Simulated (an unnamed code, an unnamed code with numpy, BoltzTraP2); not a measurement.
# CdCl2: Seebeck coefficient, 900 K against p-type doping, fitted and tested on a withheld row

The database entry behind the starting cell has ideal inner coordinates that were not refined, so it need not match the best structure at ambient conditions.

System: CdCl2, 1 Cd and 2 Cl in the cell, space group R-3m. Cell as run: a = 6.629, b = 6.629, c = 6.629 Å, angles 33.5, 33.5, 33.5°, 3 atoms. From the study “CdCl2: band edges, effective masses and transport”.

Method: DFT PBEsol, scalar-relativistic, plane waves, PAW (unnamed code). Settings shared by all rows: cutoff 420 eV. Semilocal functionals usually give gaps that are too small, and light masses that are too light along with them. Spin–orbit coupling is left out, which can shift and split bands of the heavier elements. If the crystal is layered, the relaxed spacing and all that follows from it lack the dispersion forces that bind the layers.

Boltzmann transport in rigid bands with a constant relaxation time, without phonon drag. Mean of the diagonal.

Results; the value marked ? is withheld:

```csv
p-type doping (cm⁻³),"Seebeck coefficient, 900 K (μV/K)"
1.000e17,1123.6
1.000e18,925.2
3.000e18,830.5
1.000e19,726.7
3.000e19,632.0
1.000e20,528.2
3.000e20,433.3
1.000e21,?
```

**Question.** Fit the rows given and predict the Seebeck coefficient, 900 K at p-type doping = 1.000e21 cm⁻³.

**Law.** For a non-degenerate semiconductor the Seebeck coefficient moves by (k/e) ln 10 = 198 μV/K for each decade of carriers, a straight line in log10 n. Only rows with |S| over 200 μV/K (a picked bound, near the onset of degeneracy) and past any maximum of |S| are used. In symbols, S = c0 + c1 log10 n, with Seebeck coefficient, 900 K in μV/K.

**Fit.** Least squares on 7 rows: the means are 18.9187 for log10 n and 742.786 for the value; the sums about the means are Sxx = 8.63634 and Sxy = -1714.46. So c1 = Sxy/Sxx = -198.517 and c0 = 742.786 − c1 × 18.9187 = 4498.47.

```csv
p-type doping (cm⁻³),log10 n,computed,fit,computed − fit
1.000e17,17,1123.6,1123.68,-0.08
1.000e18,18,925.2,925.16,0.04
3.000e18,18.477,830.5,830.47,0.03
1.000e19,19,726.7,726.65,0.05
3.000e19,19.477,632.0,631.95,0.05
1.000e20,20,528.2,528.13,0.07
3.000e20,20.477,433.3,433.44,-0.14
```

The slope is -199 μV/K a decade, 100 % of the non-degenerate 198.

**Prediction.** At p-type doping = 1.000e21 cm⁻³, log10 n = 21, so the law predicts 329.61 μV/K. The computed value is 328.9 μV/K, 0.71 below the prediction (0.2 % of it). The row lies beyond the fitted rows, so this is an extrapolation. The miss is 9.8 times the rms residual of the fit, 0.07.

Measured cost of this study's runs, whether or not they are used above (unnamed code, PBEsol, CdCl2, 3 atoms, cutoff 420 eV), all on 2 threads of Intel Xeon Platinum 8259CL at 2.50GHz (Skylake/Cascade Lake), shared host:

| run | k-mesh | dense mesh | runs | wall time |
| --- | --- | --- | --- | --- |
| SCF | 6×6×6 | – | 1 | 1.7 s |
| cell relaxation | 9×9×9 | – | 2 | 28 to 29 s each |
| SCF, dense-mesh levels and bands, from a saved state | 9×9×9 | 18×18×18 | 1 | 19 s |
| SCF and states at listed k-points, from a saved state | 9×9×9 | – | 1 | 7.4 s |

[Launcher and loader lines and one remark on files are left out of these logs.]

[Logs are printed without paths, hosts, clocks, repeated set-up lines and the standing remarks that a program may print on its own settings, such as how far it seeks lower states.]

[Hosts, paths, dates, database ids (printed as entryN), source tags and the programs' standing remarks are cut or masked in the printed files.]
